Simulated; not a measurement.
# Phonons of Te (P3_121, 3 atoms in the cell) against volume, part 2 of 3

Aim: how do the optical modes of Te (P3_121, 3 atoms in the cell) move with volume?

DFT PBEsol, scalar-relativistic, plane waves, PAW; PAW set soft_1.

So far. Step 4 (Tight relaxation): The largest force component left is 0.38 meV/Å and the pressure is 0.001 GPa, within the tolerances set. The cell now holds 32.05 Å³/atom.

The database entry behind the starting cell differs from later determinations by our own check (inner coordinate of an old entry), so it need not match the best structure at ambient conditions.

### Step 5. Modes at rest

Phonons follow from the second derivative of the energy, found here by linear response.

The modes at rest are the reference of the series.

File input.yaml:

```yaml
crystal:
  lattice:
    - [4.316338377, 0.0, 0.0]
    - [-2.1581691885, 3.7380586858, 0.0]
    - [0.0, 0.0, 5.9589636229]
  atoms:
    - { symbol: Te, position: [0.2837864618, 0.0, 0.3333333333] }
    - { symbol: Te, position: [0.0, 0.2837864618, 0.6666666667] }
    - { symbol: Te, position: [0.7162135382, 0.7162135382, 0.0] }
kpoints:
  mp_grid: { grid: [12, 12, 8] }
hamiltonian:
  xc: pbesol
  pseudopotentials: { kind: paw, paw: { folder: soft_1 }, xc_functional: pbe }
scf:
  occupations: { method: methfessel_paxton, width: 0.2 }
output:
  eigenvalues: true
phonons:
  method: dfpt
```

On the command line:

```sh
> dft run input.yaml --threads 4 --pin off --max-ram 10240MiB --backend cpu --events-out ev --progress --plain --runs-dir out
```

Numbers of over 12 decimals in the logs are rounded to 6 here.

The program printed:

```text
zone centre: on kpoints.mp_grid the ground state, and the responses unless they are solved on pairs of k-points, stand on 320 of the mesh's 1152 k-points, reduced under 2 symmetry operations, with k and −k counted as one. Each operation leaves every solved displacement unchanged or reverses it
[...]
Crystal: 3 atoms, lattice volume = 96.146 Å³
Basis set: ecut = 420 eV, 1897 PW (Γ), exchange–correlation on 60×60×96 points (8 copies of the dense FFT grid, shifted against one another)
Bands: 29, of which v1, the nominal top of the filled ones, is band 24 counted from 1 (23 counted from 0)
Symmetry: 6 space group operations
k-points: 320 of 1152 (irreducible under 2 space group operations, time reversal used)
[...]
SCF iter   1: F=—  HF=-20704.828520 eV  |F-HF|=—  |Δ(HF+E_count)|=         —  Δρ=1.43e-2  dr2=1.43e-1  ethr=3.10e-3  ⟨swp⟩=8.7  Hψ=45749  notcnv=0
[...]
SCF iter  10: F=-20704.801805 eV  HF=-20704.801805 eV  |F-HF|=1.46e-11  |Δ(HF+E_count)|=  7.28e-12  S|Δr|=    0.00e0  Δρ=6.30e-8  dr2=2.42e-12  ethr=1.00e-12  ⟨swp⟩=9.7  Hψ=51872  notcnv=0
SCF 1 converged in 10 iterations: F = -20704.801805 eV  dr2 = 2.42e-12
[...]
DFPT response loops at Γ: preconditioner auto → Kerker (q_TF=auto, 2.430 Å⁻¹) (partly filled bands, converged f_vac=0.010); β = 1.00, the filter's whole step (`scf.mixing.beta` (0.50) is not read by the response loops under this deck's `scf.mixing.preconditioner`; to damp them name `kerker` or `kerker_dos`, under which they read `scf.mixing.beta`, and type it under 1.00, their step now; both keys bind the ground state too); Broyden in place of MSR1
SCF converged after 10 iterations
[...]
Free energy (F): -20704.801805 eV
[...]
Internal energy: -20704.805049 eV  (E = F + TS)
E sigma→0 (E₀):  -20704.802616 eV
Entropy (-TS):   0.003244 eV (1.081 meV/atom)
Fermi energy:    9.590116 eV
[...]
--- Band table (eV; the first three rows and the last of 320) ---
  k-point 0: bands = [... 20 lower, 6.9236, 7.7574, 7.7574, 8.4091, 10.5322, 10.5322, 11.2130, 14.3613, ... 1 higher]
  k-point 1: bands = [... 20 lower, 7.0658, 7.8211, 7.9184, 8.4341, 10.3938, 10.4225, 11.0406, 13.9276, ... 1 higher]
  k-point 2: bands = [... 20 lower, 7.0398, 7.9945, 8.2321, 8.5073, 10.0984, 10.1595, 10.6325, 13.5392, ... 1 higher]
  k-point 319: bands = [... 20 lower, 4.8228, 8.0287, 8.4005, 9.2371, 10.1646, 11.0884, 11.1375, 14.4473, ... 1 higher]
--- Phonons (Γ-DFPT): 3 representative perturbations + reference, on 320 of 1152 k-points (Σ response iterations 9) ---
  k mesh reduced under 2 symmetry operations, with k and −k counted as one. Each operation leaves every solved displacement unchanged or reverses it
  ASR residual: 3.133e-5 → 0.000e0 eV/Å²; symmetrization residual: 1.590e-6 eV/Å²
  ASR residual per site (eV/Å²): 3.13e-5 3.13e-5 3.13e-5
  Γ frequencies (cm⁻¹): 0.00 0.00 0.00 81.07 81.07 88.69 97.95 126.30 126.30
  non-analytic LO–TO correction: not included (Born effective charges unavailable; polar crystals: no LO–TO splitting at Γ)
```

Run time: 2.6 min. Hardware: 4 threads of Arm Neoverse N1, shared host; peak memory 2.5 GiB.

In the SCF lines HF is the Harris–Foulkes energy and dr2 the Hartree energy of the density residual, in eV; the loop may stop once dr2 is under the threshold and the program's other checks hold. Hψ counts applications of the Hamiltonian.

Numbers from this step:

```yaml
sum_rule_residual_before_enforcement: 3.13e-5 eV/Å²
point_group: 32
highest_optical_mode_at_the_zone_centre_no_lo_to_term: 126.3 cm⁻¹
lowest_optical_zone_centre_mode: 81.07 cm⁻¹
```

Patterns of degenerate modes are one choice out of their space. Modes at Γ:

```
mode  frequency (cm⁻¹)  symmetry
   1               0.0  acoustic
   2               0.0  acoustic
   3               0.0  acoustic
   4              81.1         E
   5              81.1         E
   6              88.7        A2
   7              98.0        A1
   8             126.3         E
   9             126.3         E
```

Displacements in mode 5 (81.1 cm⁻¹), the largest set to 1:
```
Te1  0.00  1.00 -0.32
Te2  0.87 -0.50  0.16
Te3 -0.87 -0.50  0.16
```

Displacements in mode 7 (98.0 cm⁻¹), the largest set to 1:
```
Te1  1.00  0.00  0.00
Te2 -0.50  0.87  0.00
Te3 -0.50 -0.87  0.00
```

Before it was imposed, the acoustic sum rule was missed by 3.1e-5 eV/Å². Small misses are needed for a sound result but don't prove that mesh and cutoff are converged. The lowest optical mode is real, 81.1 cm⁻¹.

### Step 6. A member of the series: 1.06 times the volume at rest

The cell is set to 1.06 times the volume at rest, and shape and atoms relax at that volume.

input.yaml, the sections that differ from step 5:

```yaml
crystal:
  lattice:
    - [4.430965205, 0.0, 0.0]
    - [-2.2154826025, 3.8373284308, 0.0]
    - [0.0, 0.0, 5.9939192444]
  atoms:
    - { symbol: Te, position: [0.2764513378, 0.0, 0.3333333333] }
    - { symbol: Te, position: [0.0, 0.2764513378, 0.6666666667] }
    - { symbol: Te, position: [0.7235486622, 0.7235486622, 0.0] }
output:
  forces: true
  stress: true
  eigenvalues: true
relax:
  adjacent_minimum: "off"
  f_tol: 0.001
  max_steps: 60
  cell: { stress_tol: 0.01, fix: [volume] }
# kpoints, hamiltonian, scf: as in step 5
# phonons: removed
```

The program printed:

```text
[...]
Crystal: 3 atoms, lattice volume = 101.915 Å³
Basis set: ecut = 420 eV, 2019 PW (Γ), exchange–correlation on 60×60×90 points (8 copies of the dense FFT grid, shifted against one another)
Bands: 29, of which v1, the nominal top of the filled ones, is band 24 counted from 1 (23 counted from 0)
Symmetry: 6 space group operations
[...]
cell:  # Å, volume = 101.9150 Å³
    - [4.446373, -5.682162813507861e-19, -1.7046488440523503e-18]
    - [-2.223186, 3.850672, 8.52324422026176e-19]
    - [-2.305937202982271e-18, 0, 5.952451]
  atoms:
    - { symbol: Te, position: [0.272780, 0, 0.333333] }
    - { symbol: Te, position: [5.585689181387568e-17, 0.272780, 0.666667] }
    - { symbol: Te, position: [0.727220, 0.727220, 1.5065844043256217e-19] }
[key lines of the parts left out:]
SCF converged after 5 iterations
Free energy (F): -20704.772309 eV
Fermi energy:    8.782003 eV
P = ⅓ Tr σ = -1.4916 GPa (-14.916 kbar)
```

It took 85 s on 4 threads; peak memory 0.58 GiB.

Step by step:

```
step  energy less that of the first step (eV)  largest force component (eV/Å)  pressure (GPa)  volume (Å³)
   1                                   0.0000                          0.0813           -1.97       101.92
   2                                  -0.0027                          0.0137           -1.59       101.92
   3                                  -0.0029                          0.0018           -1.49       101.92
   4                                  -0.0029                          0.0000           -1.49       101.92
  5*                                  -0.0029                          0.0000           -1.49       101.92
```

Relaxation steps marked * repeat the geometry before them on a plane-wave basis chosen anew for their cell, so energy and pressure can jump there.

Forces are held to the 6 operations that the run works with; a distortion that breaks them can't arise in this run.

```
conventional cell, symmetrised  before  after  change
                         a (Å)   4.431  4.446  +0.3 %
                         b (Å)   4.431  4.446  +0.3 %
                         c (Å)   5.994  5.952  -0.7 %
              volume (Å³/atom)   33.97  33.97  +0.0 %
```

The atoms that moved most (Å, as changes of fractional coordinates times the final cell):

```
atom      dx      dy     dz  length
 Te2   0.008  -0.014  0.000   0.016
 Te3   0.008   0.014  0.000   0.016
 Te1  -0.016   0.000  0.000   0.016
```

Final coordinates:

```
Te
1.0
     4.44637    0.00000    0.00000
    -2.22319    3.85067    0.00000
     0.00000    0.00000    5.95245
Te
3
Direct
  0.27278 0.00000 0.33333
  0.00000 0.27278 0.66667
  0.72722 0.72722 0.00000
```

This step gave:

```yaml
pressure: -1.492 GPa
volume_per_atom: 33.97 Å³
```

The largest force component left is 0.047 meV/Å, at a pressure of -1.49 GPa.

### Step 7. Zone-centre modes of the member: 1.06 times the volume at rest

The zone-centre modes follow for 1.06 times the volume at rest.

input.yaml, the sections that differ from step 6:

```yaml
crystal:
  lattice:
    - [4.4463726445, 0.0, 0.0]
    - [-2.2231863223, 3.8506716649, 0.0]
    - [0.0, 0.0, 5.952451311]
  atoms:
    - { symbol: Te, position: [0.2727799879, 0.0, 0.3333333333] }
    - { symbol: Te, position: [0.0, 0.2727799879, 0.6666666667] }
    - { symbol: Te, position: [0.7272200121, 0.7272200121, 0.0] }
output:
  eigenvalues: true
phonons:
  method: dfpt
# kpoints, hamiltonian, scf: as in step 6
# relax: removed
```

The program printed:

```text
[...]
Crystal: 3 atoms, lattice volume = 101.915 Å³
Basis set: ecut = 420 eV, 1993 PW (Γ), exchange–correlation on 60×60×96 points (8 copies of the dense FFT grid, shifted against one another)
Bands: 29, of which v1, the nominal top of the filled ones, is band 24 counted from 1 (23 counted from 0)
Symmetry: 6 space group operations
k-points: 320 of 1152 (irreducible under 2 space group operations, time reversal used)
[...]
SCF iter   1: F=—  HF=-20704.807324 eV  |F-HF|=—  |Δ(HF+E_count)|=         —  Δρ=1.51e-2  dr2=1.73e-1  ethr=3.10e-3  ⟨swp⟩=8.5  Hψ=45765  notcnv=0
[...]
SCF iter  10: F=-20704.772309 eV  HF=-20704.772309 eV  |F-HF|=3.64e-12  |Δ(HF+E_count)|=  1.82e-11  S|Δr|=    0.00e0  Δρ=5.31e-8  dr2=1.88e-12  ethr=1.00e-12  ⟨swp⟩=9.2  Hψ=49230  notcnv=0
SCF 1 converged in 10 iterations: F = -20704.772309 eV  dr2 = 1.88e-12
[...]
SCF converged after 10 iterations
[...]
Free energy (F): -20704.772309 eV
[...]
Internal energy: -20704.774827 eV  (E = F + TS)
E sigma→0 (E₀):  -20704.772939 eV
Entropy (-TS):   0.002518 eV (0.839 meV/atom)
Fermi energy:    8.782003 eV
[...]
--- Band table (eV; the first three rows and the last of 320) ---
  k-point 0: bands = [... 20 lower, 5.9005, 6.9305, 6.9305, 7.7119, 9.5890, 9.5890, 10.1801, 13.5431, ... 1 higher]
  k-point 1: bands = [... 20 lower, 6.0893, 6.9894, 6.9996, 7.7154, 9.4671, 9.5009, 10.0140, 13.2424, ... 1 higher]
  k-point 2: bands = [... 20 lower, 6.1316, 7.1329, 7.1849, 7.7218, 9.2171, 9.2917, 9.6327, 12.9043, ... 1 higher]
  k-point 319: bands = [... 20 lower, 4.1886, 7.2486, 7.6301, 8.2455, 9.3425, 10.2912, 10.2997, 13.5992, ... 1 higher]
[...]
ASR residual: 3.901e-5 → 0.000e0 eV/Å²; symmetrization residual: 2.654e-6 eV/Å²
  ASR residual per site (eV/Å²): 3.90e-5 3.75e-5 3.75e-5
  Γ frequencies (cm⁻¹): 0.00 0.00 0.00 81.24 81.24 85.44 104.20 127.89 127.89
[...]
```

The job ended after 2.9 min (4 threads; peak memory 2.6 GiB; 11 min of CPU time).

This step gave:

* sum-rule residual before enforcement: 3.90e-5 eV/Å²
* highest optical mode at the zone centre (no LO-TO term): 127.9 cm⁻¹
* lowest optical zone-centre mode: 81.24 cm⁻¹

Patterns of degenerate modes are one choice out of their space. Modes at Γ:

```
mode  frequency (cm⁻¹)  symmetry
   1               0.0  acoustic
   2               0.0  acoustic
   3               0.0  acoustic
   4              81.2         E
   5              81.2         E
   6              85.4        A2
   7             104.2        A1
   8             127.9         E
   9             127.9         E
```

The lowest optical mode is real, 81.2 cm⁻¹, and the highest lies at 127.9 cm⁻¹.

### Step 8. Relaxation of a member: 0.9 times the volume at rest

The cell is set to 0.9 times the volume at rest, and shape and atoms relax at that volume.

input.yaml, the sections that differ from step 7:

```yaml
crystal:
  lattice:
    - [4.1121807571, 0.0, 0.0]
    - [-2.0560903786, 3.5612530006, 0.0]
    - [0.0, 0.0, 5.9088071793]
  atoms:
    - { symbol: Te, position: [0.2977101016, 0.0, 0.3333333333] }
    - { symbol: Te, position: [0.0, 0.2977101016, 0.6666666667] }
    - { symbol: Te, position: [0.7022898984, 0.7022898984, 0.0] }
output:
  forces: true
  stress: true
  eigenvalues: true
relax:
  adjacent_minimum: "off"
  f_tol: 0.001
  max_steps: 60
  cell: { stress_tol: 0.01, fix: [volume] }
# kpoints, hamiltonian, scf: as in step 7
# phonons: removed
```

The program printed:

```text
[...]
Crystal: 3 atoms, lattice volume = 86.532 Å³
Basis set: ecut = 420 eV, 1663 PW (Γ), exchange–correlation on 60×60×80 points (8 copies of the dense FFT grid, shifted against one another)
Bands: 29, of which v1, the nominal top of the filled ones, is band 24 counted from 1 (23 counted from 0)
Symmetry: 6 space group operations
[...]
k-points: 131 of 1152 (time reversal used)
[...]
--- Relaxed structure (4 steps of the walk, 4 accepted, 1 SCFs on fresh bases) ---
[...]
cell:  # Å, volume = 86.5316 Å³
    - [4.095709, 2.8751736286100676e-11, 0]
    - [-2.047855, 3.546988, 0]
    - [0, 0, 5.956428]
  atoms:
    - { symbol: Te, position: [0.301187, -2.267931281728868e-19, 0.333333] }
    - { symbol: Te, position: [-2.7755575615628914e-17, 0.301187, 0.666667] }
    - { symbol: Te, position: [0.698813, 0.698813, 0] }
[key lines of the parts left out:]
SCF converged after 6 iterations
Free energy (F): -20704.670620 eV
Fermi energy:    11.159089 eV
P = ⅓ Tr σ = 4.9399 GPa (49.399 kbar)
```

Wall time 59 s (4 threads); peak memory 0.54 GiB; 3.9 min of CPU time.

Step by step:

```
step  energy less that of the first step (eV)  largest force component (eV/Å)  pressure (GPa)  volume (Å³)
   1                                   0.0000                          0.0623            5.38        86.53
   2                                  -0.0025                          0.0110            4.98        86.53
   3                                  -0.0026                          0.0013            4.95        86.53
   4                                  -0.0026                          0.0000            4.94        86.53
  5*                                  -0.0026                          0.0000            4.94        86.53
```

Relaxation steps marked * repeat the geometry before them on a plane-wave basis chosen anew for their cell, so energy and pressure can jump there.

Forces are held to the 6 operations that the run works with; a distortion that breaks them can't arise in this run.

```
conventional cell, symmetrised  before  after  change
                         a (Å)   4.112  4.096  -0.4 %
                         b (Å)   4.112  4.096  -0.4 %
                         c (Å)   5.909  5.956  +0.8 %
              volume (Å³/atom)   28.84  28.84  +0.0 %
```

The atoms that moved most (Å, as changes of fractional coordinates times the final cell):

```
atom      dx      dy     dz  length
 Te2  -0.007   0.012  0.000   0.014
 Te1   0.014   0.000  0.000   0.014
 Te3  -0.007  -0.012  0.000   0.014
```

The relaxed structure:

```xyz
3
Lattice="4.0957 0.0000 0.0000 -2.0479 3.5470 0.0000 0.0000 0.0000 5.9564" Properties=species:S:1:pos:R:3 pbc="T T T"
Te    1.2336    0.0000    1.9855
Te   -0.6168    1.0683    3.9710
Te    1.4311    2.4787    0.0000
```

Numbers from this step:

```
pressure        : 4.940 GPa
volume per atom : 28.84 Å³
```

The largest force component left is 0.022 meV/Å, at a pressure of 4.94 GPa.

(Part 2 of 3 ends here.)

[Logs are printed without paths, hosts, clocks, repeated set-up lines and the standing remarks that a program may print on its own settings, such as how far it seeks lower states.]

[Hosts, paths, dates, database ids (printed as entryN), source tags and the programs' standing remarks are cut or masked in the printed files.]
